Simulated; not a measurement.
# Monolayer ZrBrN: surface electronic structure, part 2 of 3

Wanted: the bands by layer, the work function or ionisation potential, and valence spectra of monolayer ZrBrN.

DFT, PBEsol, plane-wave PAW, default files, scalar-relativistic.

So far, gap on the k-mesh (eV): step 3 (relaxing the atoms) 1.79.

## 4. Bands by layer

The main run: bands along the zone's path, the projected DOS and the planar potential.

input.yaml reads:

```yaml
crystal:
  lattice:
    - [3.5645068241, 0.0, 0.0]
    - [0.0, 4.0764933241, 0.0]
    - [0.0, 0.0, 21.0907]
  atoms:
    - { symbol: Br, position: [0.5, 0.5, 0.6400741031] }
    - { symbol: Zr, position: [0.0, 0.5, 0.5417856184] }
    - { symbol: "N", position: [0.0, 0.0, 0.5135060116] }
    - { symbol: "N", position: [0.5, 0.5, 0.4864939884] }
    - { symbol: Zr, position: [0.5, 0.0, 0.4582143816] }
    - { symbol: Br, position: [0.0, 0.0, 0.3599258969] }
kpoints:
  mp_grid: { grid: [8, 6, 1] }
scf:
  occupations: { method: fermi_dirac, width: 0.02 }
  n_extra_bands: 8
hamiltonian:
  xc: pbesol
  pseudopotentials: { kind: paw }
output:
  forces: true
  write_potential: true
  volumetric_format: []
  efg: { contact_densities: true }
  dos:
    projected: true
    de: 0.05
    e_range: [-30, 12]
    method: { smearing: { sigma: 0.12, scheme: gaussian } }
  eigenstates:
    kpoints:
      - [0.5, 0.0, 0.0]
      - [0.45833333, 0.0, 0.0]
      - [0.41666667, 0.0, 0.0]
      - [0.375, 0.0, 0.0]
      - [0.33333333, 0.0, 0.0]
      - [0.29166667, 0.0, 0.0]
      # [... 40 more points ...]
      - [0.5, 0.08333333, 0.0]
      - [0.5, 0.04166667, 0.0]
    e_range: [-8.0, 6.0]
    unfold:
      supercell_matrix: [[1, 0, 0], [0, 1, 0], [0, 0, 1]]
      layers:
        axis: 3
        edges: [0.16595, 0.441211, 0.473184, 0.526816, 0.558789, 0.83405]
```

Run with:

```console
$ dft run input.yaml --threads 2 --pin off --max-ram 4096MiB --backend cpu --events-out ev --progress --plain --runs-dir out
```

Numbers of over 12 decimals in the logs are rounded to 6 here.

The log of the run:

```text
[...]
Zr: output.efg is read without spin–orbit coupling, which moves field gradients at and beside such atoms by some per cent and up to a factor of two; PAW files take it under magnetization.noncollinear and magnetization.spin_orbit
[...]
Crystal: 6 atoms, lattice volume = 306.462 Å³
Basis set: ecut = 420 eV, 5941 PW (Γ), exchange–correlation on 48×60×288 points (8 copies of the dense FFT grid, shifted against one another)
Bands: 32, of which v1, the nominal top of the filled ones, is band 24 counted from 1 (23 counted from 0)
Symmetry: 8 space group operations
[...]
k-points: 20 of 48
[...]
SCF iter   1: F=—  HF=-14497.381092 eV  |F-HF|=—  |Δ(HF+E_count)|=         —  Δρ=5.89e-3  dr2=1.21e-1  ethr=1.77e-3  ⟨swp⟩=9.7  Hψ=3580  notcnv=0  defer=1
[...]
SCF iter   8: F=-14497.359194 eV  HF=-14497.359194 eV  |F-HF|=6.97e-10  |Δ(HF+E_count)|=   4.02e-8  Δρ=1.60e-6  dr2=1.21e-8  ethr=2.08e-10  ⟨swp⟩=19.1  Hψ=5404  notcnv=0
SCF 1 converged in 8 iterations: F = -14497.359194 eV  dr2 = 1.21e-8
[...]
NSCF: frozen V_eff on 48 k-points
[...]
SCF converged after 8 iterations
Free energy (F): -14497.359194 eV
[...]
Internal energy: -14497.359194 eV  (E = F + TS)
E sigma→0 (E₀):  -14497.359194 eV
Fermi energy:    -0.129006 eV
[...]
--- Forces (eV/Å), atoms counted from 1 ---
  atom   1  Br     0.00000000     0.00000000     0.07311276
  atom   2  Zr     0.00000000     0.00000000     0.02915152
  atom   3  N      0.00000000    -0.00000000    -0.00590351
  atom   4  N      0.00000000     0.00000000     0.00590351
  atom   5  Zr     0.00000000    -0.00000000    -0.02915152
  atom   6  Br     0.00000000    -0.00000000    -0.07311276
  max |Σ_I F_I| component: 0.00e0 eV/Å
--- PAW observables at the nuclei: V_zz in 10²¹ V/m², potentials from the cell's mean, atoms counted from 1 ---
  atom   1  Br V_zz =    -9.876189   η = 0.2711   by run symmetry: allowed
            electrostatic potential = -4900.540704 V   contact ρ = 292713.084957 e/Å³
  atom   2  Zr V_zz =    +8.731491   η = 0.3524   by run symmetry: allowed
            electrostatic potential = -5912.905518 V   contact ρ = 489717.852970 e/Å³
  atom   3  N  V_zz =    +0.577841   η = 0.1708   by run symmetry: allowed
            electrostatic potential = -506.545304 V   contact ρ = 1405.466198 e/Å³
  atom   4  N  V_zz =    +0.577841   η = 0.1708   by run symmetry: allowed
            electrostatic potential = -506.545304 V   contact ρ = 1405.466198 e/Å³
  atom   5  Zr V_zz =    +8.731491   η = 0.3524   by run symmetry: allowed
            electrostatic potential = -5912.905518 V   contact ρ = 489717.852970 e/Å³
  atom   6  Br V_zz =    -9.876189   η = 0.2711   by run symmetry: allowed
            electrostatic potential = -4900.540704 V   contact ρ = 292713.084957 e/Å³
--- Band table (eV; the first three rows and the last of 20) ---
  k-point 0: bands = [... 20 lower, -2.4580, -2.0663, -1.5296, -1.0261, 0.7681, 2.2007, 2.2734, 3.3768, ... 4 higher]
  k-point 1: bands = [... 20 lower, -2.6832, -2.0592, -1.7523, -1.3485, 1.4346, 2.1100, 2.4280, 2.6963, ... 4 higher]
  k-point 2: bands = [... 20 lower, -2.6646, -2.2913, -2.0343, -1.9340, 2.0026, 2.1132, 2.3637, 2.5216, ... 4 higher]
  k-point 19: bands = [... 20 lower, -2.7186, -2.7186, -2.5985, -2.5985, 2.1201, 2.1201, 2.2367, 2.2367, ... 4 higher]
```

Wall time 23 s (2 threads of Arm Neoverse V1, shared host); peak memory 0.68 GiB; 44 s of CPU time.

Numbers from this step:

```yaml
free_energy: -14497.3592 eV
fermi_energy: -0.1290 eV
gap_on_the_k_mesh: 1.794 eV
zero_of_energy: valence-band maximum
share_of_occupied_states_in_no_projected_shell: 0.004 of the occupied states in the window
ionisation_potential_upper_face: 6.350 eV
upper_vacuum_level_less_the_lowest_empty_level_kohn_sham_affinity: 4.555 eV
ionisation_potential_lower_face: 6.350 eV
```

A(k,E), total over k along the path and E. Zero: valence-band maximum.

Ten even steps from '0' (0.04 eV⁻¹) to '9' (5.90 eV⁻¹), each cell a mean:
```
333456433320000000122454322223
443223444332211124333333421024
334443333322356631000000134653
764444322344443344444333457877
112210122235544444445666542111
000012000110001110111000000000
000000122100000000000000000000
000000000000000000000000000000
000000000000000000000000000000
000000111100000000000000000000
011012333331000000000000023210
876543333446544421111002433688
223457755543444576577776444212
123456666555321137633454322111
763342212245565442578778776667
789732222223457667776444456787
454565555555567885211122233444
100012222111221112443212343211
000000011111000000012333100000
000000000000000000000000000000
000000000000000000000000000000
000000000000000000000000000000
```
Columns: k along the path (Å⁻¹) from 0 to 3.30 (not evenly spaced); rows upwards: E (eV) from -6.80 to 5.49.

A(k,E), top over k along the path and E. Zero: valence-band maximum.

Values in eV⁻¹, 12 rows by 16 columns, each cell a mean:
```
0.52 0.50 0.73 0.79 0.65 0.48 0.16 0.08 0.11 0.28 0.32 0.47 0.53 0.39 0.28 0.44
0.50 0.48 0.55 0.43 0.38 0.42 0.40 0.57 0.56 0.33 0.23 0.15 0.15 0.34 0.67 0.60
0.20 0.24 0.16 0.30 0.40 0.43 0.55 0.44 0.42 0.49 0.54 0.57 0.57 0.50 0.26 0.18
0.03 0.03 0.04 0.09 0.09 0.06 0.04 0.05 0.05 0.05 0.05 0.04 0.04 0.04 0.03 0.03
0.03 0.03 0.03 0.04 0.05 0.04 0.03 0.03 0.03 0.03 0.03 0.02 0.02 0.03 0.03 0.03
0.12 0.12 0.14 0.24 0.31 0.21 0.14 0.13 0.09 0.05 0.05 0.04 0.04 0.07 0.10 0.11
0.87 0.96 0.99 1.19 1.14 1.02 1.00 1.10 1.11 0.66 0.61 0.53 0.50 0.68 0.82 0.85
0.59 0.49 1.11 0.99 0.98 1.15 1.09 0.79 0.82 1.25 0.92 1.20 1.28 0.94 0.72 0.66
0.90 1.24 0.51 0.33 0.32 0.37 0.50 0.69 0.69 0.76 1.18 0.93 0.84 0.89 0.81 0.77
0.44 0.14 0.23 0.24 0.22 0.21 0.23 0.26 0.25 0.22 0.19 0.21 0.23 0.32 0.47 0.52
0.03 0.03 0.03 0.03 0.04 0.04 0.04 0.03 0.03 0.03 0.04 0.07 0.07 0.04 0.04 0.03
0.01 0.01 0.01 0.01 0.01 0.01 0.01 0.01 0.01 0.01 0.01 0.01 0.02 0.01 0.01 0.01
```
Columns: k along the path (Å⁻¹) from 0 to 3.30 (not evenly spaced); rows upwards: E (eV) from -6.80 to 5.49.

A(k,E), middle over k along the path and E. Zero: valence-band maximum.

Values in eV⁻¹, 12 rows by 16 columns, each cell a mean:
```
0.66 0.60 0.51 0.45 0.37 0.30 0.17 0.10 0.15 0.40 0.44 0.60 0.67 0.47 0.32 0.55
0.82 0.69 0.69 0.47 0.41 0.45 0.53 0.81 0.79 0.46 0.34 0.25 0.25 0.52 1.01 0.95
0.32 0.44 0.36 0.30 0.38 0.59 0.74 0.52 0.50 0.62 0.77 0.95 0.98 0.85 0.46 0.30
0.04 0.04 0.10 0.29 0.29 0.15 0.05 0.06 0.06 0.06 0.07 0.06 0.06 0.06 0.05 0.04
0.03 0.03 0.04 0.08 0.10 0.05 0.03 0.03 0.03 0.03 0.03 0.03 0.03 0.04 0.04 0.04
0.13 0.13 0.24 0.65 0.76 0.54 0.10 0.05 0.04 0.04 0.04 0.05 0.07 0.35 0.46 0.15
1.00 0.91 0.88 0.46 0.29 0.43 0.61 0.41 0.40 0.43 0.61 0.69 0.80 0.74 0.72 1.01
0.58 0.75 0.62 0.60 0.64 0.62 0.53 0.30 0.29 0.52 0.63 0.96 0.85 0.46 0.39 0.49
1.46 1.39 1.17 1.07 1.07 1.11 1.34 1.83 1.82 1.17 0.83 0.44 0.46 0.82 1.24 1.47
0.24 0.19 0.42 0.53 0.53 0.54 0.61 0.56 0.59 0.96 0.92 0.72 0.73 0.81 0.54 0.28
0.03 0.03 0.04 0.06 0.07 0.10 0.08 0.05 0.05 0.07 0.13 0.28 0.25 0.09 0.04 0.03
0.01 0.01 0.02 0.02 0.02 0.02 0.02 0.02 0.02 0.02 0.02 0.03 0.03 0.02 0.02 0.01
```
Columns: k along the path (Å⁻¹) from 0 to 3.30 (not evenly spaced); rows upwards: E (eV) from -6.80 to 5.49.

Peaks of A(k,E) at the labelled points: for each region the eleven nearest the zero at most, each over 6 % of that point's highest, and the highest may be left out; weight and spread sum the levels within three half widths or 0.3 eV, so near peaks share levels. Peaks of the spectral function, the first 40 of 93 rows:

```csv
point,weight on,E (eV),A (1/eV),weight near the peak,rms spread of levels (eV)
X,total,-3.88,4.554,2,0
X,total,-3,9.006,4,0.004
X,total,-2.5,5.098,2,0
X,total,-1.02,8.008,4,0.041
X,total,3.52,5.575,4,0.124
X,total,3.72,5.614,4,0.124
X,total,4.6,4.57,2,0
X,top,-3.88,1.687,0.768,0
X,top,-3,1.479,0.61,0.003
X,top,-2.5,1.689,0.725,0
X,top,-0.98,2.209,1.052,0.026
X,top,3.52,0.88,0.602,0.123
X,top,3.72,0.831,0.602,0.123
X,top,4.6,1.004,0.444,0
X,middle,-3.86,0.728,0.284,0
X,middle,-3,3.891,1.791,0.004
X,middle,-2.52,1.079,0.337,0
X,middle,-1.06,2.661,1.259,0.021
X,middle,3.52,1.494,1.003,0.123
X,middle,3.72,1.34,1.003,0.123
X,middle,4.6,1.55,0.691,0
Γ,total,-4.54,2.33,1,0
Γ,total,-3.6,6.419,3,0.02
Γ,total,-2.02,4.87,4,0.246
Γ,total,-1.54,4.063,3,0.22
Γ,total,-1.04,2.913,2,0.196
Γ,total,-0.5,2.641,1,0
Γ,total,0,2.461,1,0
Γ,total,1.8,2.245,1,0
Γ,total,3.26,4.158,2,0.036
Γ,total,4.44,4.66,3,0.161
Γ,total,4.74,3.068,3,0.161
Γ,top,-4.54,0.405,0.174,0
Γ,top,-3.6,0.793,0.359,0.02
Γ,top,-2,1.729,1.426,0.246
Γ,top,-1.5,1.813,0.944,0.081
Γ,top,-1.04,1.226,0.922,0.196
Γ,top,-0.5,0.77,0.293,0
Γ,top,-0.02,0.247,0.064,0
Γ,top,1.8,0.181,0.07,0
```

The DOS has structure finer than the step of the table below, so its rows give means over 2 eV, whole bins alone (the curve runs from -28.5 to 5.07 eV). Peaks (eV: height): total -26.6: 13.4, -26.1: 20.9, -3.5: 10.9, -1.6: 10.5; Br 4p -3.2: 3.55, -2.5: 5.09, -1.6: 7.37; N 2p -4.4: 2.14, -3.5: 4.80, -1.0: 2.56, 3.5: 0.860; Zr 4d -12.7: 0.896, -4.4: 1.25, -3.5: 3.33, 3.5: 5.70; N 2s -26.6: 0.459, -12.6: 2.97, -12.2: 3.17.

* holds the states left over by the projection beside any projected weight of its own. The DOS by E, zero at the valence-band maximum; means over each step; 7 of 9 lines; values in states/eV/cell:

```csv
E (eV),total,Br 4p,N 2p,Zr 4d,N 2s,Zr 5s,Zr 5p*
-26,6.00,0.0172,0.112,0.0232,0.0651,0.0207,0
-24,0,0,0,0,0,0,0
-22,0,0,0,0,0,0,0
-20,0,0,0,0,0,0,0
-18,0,0,0,0,0,0,0
-16,0,0,0,0,0,0,0
-14,2.21,0.00532,0.00274,0.118,0.141,0.157,0.0166
-12,1.79,1.0e-3,0.00573,0.304,1.25,0.101,0.0852
-10,0,0,0,0,0,0,0
-8,0,0,0,0,0,0,0
-6,2.2e-4,2.0e-5,1.1e-4,6.2e-5,0,2.3e-5,3.5e-6
-4,4.72,1.18,1.92,1.34,0.0193,0.149,0.0880
-2,6.26,3.85,1.46,0.730,0.0322,0.0669,0.0904
0,1.03,0.282,0.632,0.0717,0.00527,0.00796,0.0255
2,0.735,0.0334,0.0683,0.598,0.00682,0.00571,0.0208
4,5.11,0.293,0.528,3.91,0.0306,0.128,0.203
```

Sums over each group's atoms; a table of it gives point samples, which can step over narrow peaks. DOS of the group against E, zero at the valence-band maximum; 7 of 14 lines; values in states/eV:

```csv
E (eV),layer 1: Br 4p,other layers: Br 4p,layer 3: N 2p,inner group: N 2p,layer 2: Zr 4d,inner group: Zr 4d,layer 3: N 2s
-28,0,0,0,0,0,0,0
-27,5.2e-4,5.2e-4,0.00128,0.00128,0.00119,0.00119,0.00673
-26,0.0174,0.0174,0.103,0.103,0.0158,0.0158,0.00537
-25,0,0,0,0,0,0,0
-24,0,0,0,0,0,0,0
-23,0,0,0,0,0,0,0
-22,0,0,0,0,0,0,0
-21,0,0,0,0,0,0,0
-20,0,0,0,0,0,0,0
-19,0,0,0,0,0,0,0
-18,0,0,0,0,0,0,0
-17,0,0,0,0,0,0,0
-16,0,0,0,0,0,0,0
-15,0,0,0,0,0,0,0
-14,0.0106,0.0106,0.00455,0.00455,0.186,0.186,0.0258
-13,8.7e-4,8.7e-4,0.00363,0.00363,0.183,0.183,0.762
-12,3.5e-4,3.5e-4,0.00179,0.00179,0.109,0.109,0.561
-11,0,0,0,0,0,0,0
-10,0,0,0,0,0,0,0
-9,0,0,0,0,0,0,0
-8,0,0,0,0,0,0,0
-7,0,0,0,0,0,0,0
-6,0,0,0,0,0,0,0
-5,0.00231,0.00231,0.0121,0.0121,0.00708,0.00708,7.6e-6
-4,0.278,0.278,0.530,0.530,0.337,0.337,0.00757
-3,1.20,1.20,1.05,1.05,0.762,0.762,0.00900
-2,1.61,1.61,0.513,0.513,0.293,0.293,0.0200
-1,1.16,1.16,1.16,1.16,0.168,0.168,0.0159
0,0.00501,0.00501,0.0468,0.0468,0.00574,0.00574,8.6e-5
1,0,0,0,0,0,0,0
2,9.6e-5,9.6e-5,0.00406,0.00406,0.0470,0.0470,0
3,0.161,0.161,0.272,0.272,2.30,2.30,0.0308
4,0.134,0.134,0.134,0.134,1.82,1.82,0.00636
```

Simulated valence spectra by photon energy, shown to 13 eV, since a deeper line would dwarf them at some energies; the 100 % can be that line's tail at the edge; this run's widths, added to any smearing of the DOS itself: Gaussian 0.3 eV, Lorentzian 0.1 eV plus 0.08 an eV of depth. Table of intensity by binding energy, zero at the valence-band maximum; values in % of the maximum within 13 eV:

```csv
binding energy (eV),100 eV,600 eV,1486.7 eV,5414.7 eV
-1.0,1.61,1.50,1.49,1.62
-0.5,2.49,2.14,2.10,2.20
0.0,7.09,4.32,3.96,3.89
0.5,33.0,16.0,13.9,13.0
1.0,70.9,53.7,52.2,51.6
1.5,99.5,97.7,97.6,97.6
2.0,70.0,73.8,72.8,72.1
2.5,68.7,75.8,73.2,71.5
3.0,73.4,71.8,64.3,58.0
3.5,82.4,73.5,61.4,51.3
4.0,42.9,35.8,29.4,24.9
4.5,26.8,20.5,16.2,13.7
5.0,9.04,7.29,6.08,5.56
5.5,3.97,3.48,3.13,3.22
6.0,2.65,2.43,2.30,2.58
6.5,2.11,1.99,1.96,2.35
7.0,1.88,1.80,1.82,2.30
7.5,1.82,1.74,1.79,2.36
8.0,1.87,1.77,1.85,2.52
8.5,2.04,1.90,1.98,2.77
9.0,2.34,2.13,2.22,3.14
9.5,2.83,2.51,2.58,3.68
10.0,3.64,3.14,3.15,4.48
10.5,5.06,4.22,4.10,5.74
11.0,7.84,6.34,5.90,7.91
11.5,14.3,11.3,9.87,12.3
12.0,28.2,21.8,18.3,21.1
12.5,40.3,31.2,26.6,32.3
```

Maxima picked by a test of local sharpness, so broad peaks and shoulders can be missing; peaks within 0.45 eV of a curve's cut are left out. Valence peaks, by row:

```csv
photon energy (eV),binding energy (eV),height (% of the maximum within 13 eV),main shell,its share (%)
100,26.25,27.67,Zr 4p,91.56
100,13.95,58.57,Br 4s,87.59
100,3.403,84.51,N 2p,53.99
100,2.603,69.52,Br 4p,62.65
100,1.503,100,Br 4p,65.32
600,26.25,99.12,Zr 4p,98.76
600,13.95,42.57,Br 4s,81.9
600,12.75,32.29,N 2s,52.79
600,3.303,77.71,Br 4p,51.95
600,2.553,76.58,Br 4p,74.07
600,1.603,100,Br 4p,84.81
1487,26.25,139.6,Zr 4p,99.28
1487,13.95,51.01,Br 4s,87.67
1487,3.253,66.93,Br 4p,65.86
1487,2.553,73.79,Br 4p,82.03
1487,1.603,100,Br 4p,90.51
5415,26.25,193.1,Zr 4p,99.43
5415,13.95,101.9,Br 4s,94.12
5415,3.203,58.23,Br 4p,80.2
5415,2.503,71.89,Br 4p,88.31
5415,1.603,100,Br 4p,94.48
```

The planar mean, electrostatic potential oscillates, so the rows of the table below give means over windows of 1 Å about each position, cut where the curve ends. Its maxima inside the range that stand out by 2 % of the span (Å: eV): 8.5: 1.38, 10.5: -10.3, 12.6: 1.38. Its minima: 7.6: -5.79, 10.0: -11.5, 11.1: -11.5, 13.5: -5.79.

From the valence-band maximum. Planar mean, electrostatic potential against z; means over each step:

```csv
z (Å),"planar mean, electrostatic potential (eV)"
0,6.35
1,6.35
2,6.35
3,6.35
4,6.35
5,6.34
6,6.00
7,0.132
8,-2.81
9,-2.94
10,-10.7
11,-10.8
12,-3.90
13,-2.19
14,-0.843
15,5.90
16,6.33
17,6.35
18,6.35
19,6.35
20,6.35
```

The intensity has structure finer than the step of the table below, so its rows give means over 2 eV, whole bins alone (the curve runs from -28.5 to 1.47 eV). Peaks (eV: height): Br K-beta valence -1.9: 100.0; Br K-beta valence, E along x -2.6: 92.4; Br K-beta valence, E along y -1.6: 120; Br K-beta valence, E along z -2.2: 98.2; Br L3-N1 -13.9: 99.8.

Shapes are the site's partial DOS without matrix elements, which overweights lines from ligand s bands. The intensity by emission energy less the core level's binding energy, zero at the valence-band maximum; means over each step; 7 of 10 lines; values in % of the unpolarised maximum:

```csv
emission energy less the core level's binding energy (eV),Br K-beta valence,"Br K-beta valence, E along x","Br K-beta valence, E along y","Br K-beta valence, E along z",Br L3-N1,Zr L-beta2,N K
-26,0.648,0.717,0.442,0.786,1.07,1.15,1.81
-24,0.630,0.671,0.511,0.709,1.33,0.886,0.530
-22,0.669,0.689,0.608,0.710,1.98,0.899,0.193
-20,0.791,0.806,0.745,0.820,3.47,1.20,0.124
-18,0.992,1.01,0.941,1.02,7.67,1.97,0.112
-16,1.32,1.36,1.23,1.36,27.3,4.45,0.132
-14,1.83,1.91,1.68,1.91,82.8,12.9,0.246
-12,2.59,2.67,2.39,2.70,29.7,15.6,0.341
-10,4.05,4.22,3.69,4.23,8.15,6.93,0.352
-8,7.45,7.94,6.49,7.90,3.68,7.23,0.715
-6,18.0,20.0,14.4,19.7,2.39,19.9,3.38
-4,55.6,62.6,43.7,60.5,3.37,77.7,58.5
-2,93.8,84.6,106,91.0,2.86,66.0,53.2
0,46.0,39.6,58.9,39.7,1.05,20.2,24.1
```

Shapes are the site's partial DOS without matrix elements, which overweights lines from ligand s bands. Emission peaks, by row:

```csv
line,energy (eV),height (%)
Br K-beta valence,-1.953,100
"Br K-beta valence, E along x",-2.603,92.37
"Br K-beta valence, E along y",-1.653,120
"Br K-beta valence, E along z",-2.253,98.18
Br L3-N1,-13.95,100
Zr L-beta2,-12.65,19.04
Zr L-beta2,-3.353,100
N K,-3.503,100
N K,-1.053,75.64
"N K, E along x",-3.603,109.7
"N K, E along x",-1.003,85.87
"N K, E along y",-4.303,60.85
"N K, E along y",-3.403,116.2
"N K, E along y",-1.103,42.47
"N K, E along y",-0.4529,69.35
"N K, E along z",-3.553,84.21
"N K, E along z",-1.453,107.3
```

Table of broadened DOS, unweighted empty DOS by E, zero at the valence-band maximum; read off at these points:

E (eV), broadened DOS, unweighted empty DOS (states/eV/cell) and a bar:
```
    -0.93       0.00 
    -0.83       0.00 
    -0.63       0.00 
    -0.53       0.00 
    -0.33       0.00 
    -0.23       0.00 
    -0.03       0.00 
     0.07       0.00 
     0.27       0.00 
     0.37       0.00 
     0.57       0.00 
     0.67       0.00 
     0.87       0.00 
     0.97       0.00 
     1.07       0.00 
     1.27       0.01 
     1.37       0.01 
     1.57       0.05 
     1.67       0.07 
     1.87       0.11 #
     1.97       0.14 #
     2.17       0.28 #
     2.27       0.40 ##
     2.47       0.84 ####
     2.57       1.27 ######
     2.67       1.94 #########
     2.87       3.86 #################
     2.97       4.82 ######################
     3.17       6.08 ###########################
     3.27       6.41 #############################
     3.47       6.66 ##############################
     3.57       6.54 #############################
     3.77       5.78 ##########################
     3.87       5.29 ########################
     4.07       4.53 ####################
     4.17       4.32 ###################
     4.37       4.17 ###################
     4.47       4.13 ###################
```

Recipe: projected DOS times atomic cross section and asymmetry factor (linear light, 54.7° from the polarisation), occupied states only, Fermi edge at 300 K, a Lorentzian width of 0.1 eV growing by 0.08 eV per eV of binding energy, and a resolution of 0.3 eV. Each atom is damped by exp[−depth/(λ cos θ)], θ = 75° from the normal, λ from the universal curve. Curves are cut 10 eV under the photon energy, above any shell that the free atom's threshold puts out of reach, or at the lower edge of the window: 28.6 eV at 100 eV, 28.6 eV at 600 eV, 28.6 eV at 1486.7 eV and 28.6 eV at 5414.7 eV. A star in tables and legends marks shells that hold the states left over by the projection (0.4 % of the filled ones), a stand-in for orbitals that the files don't project on. Matrix elements of the solid and inelastic losses aren't modelled, nor non-dipole terms, which matter above 3 keV.

(Part 2 of 3 ends here.)

[Logs are printed without paths, hosts, clocks, repeated set-up lines and the standing remarks that a program may print on its own settings, such as how far it seeks lower states.]

[Hosts, paths, dates, database ids (printed as entryN), source tags and the programs' standing remarks are cut or masked in the printed files.]

[Maps of the electrostatic potential energy from the program leave out the sawtooth potential of an applied field or a dipole correction, so their vacuum need not be flat; work functions include it.]
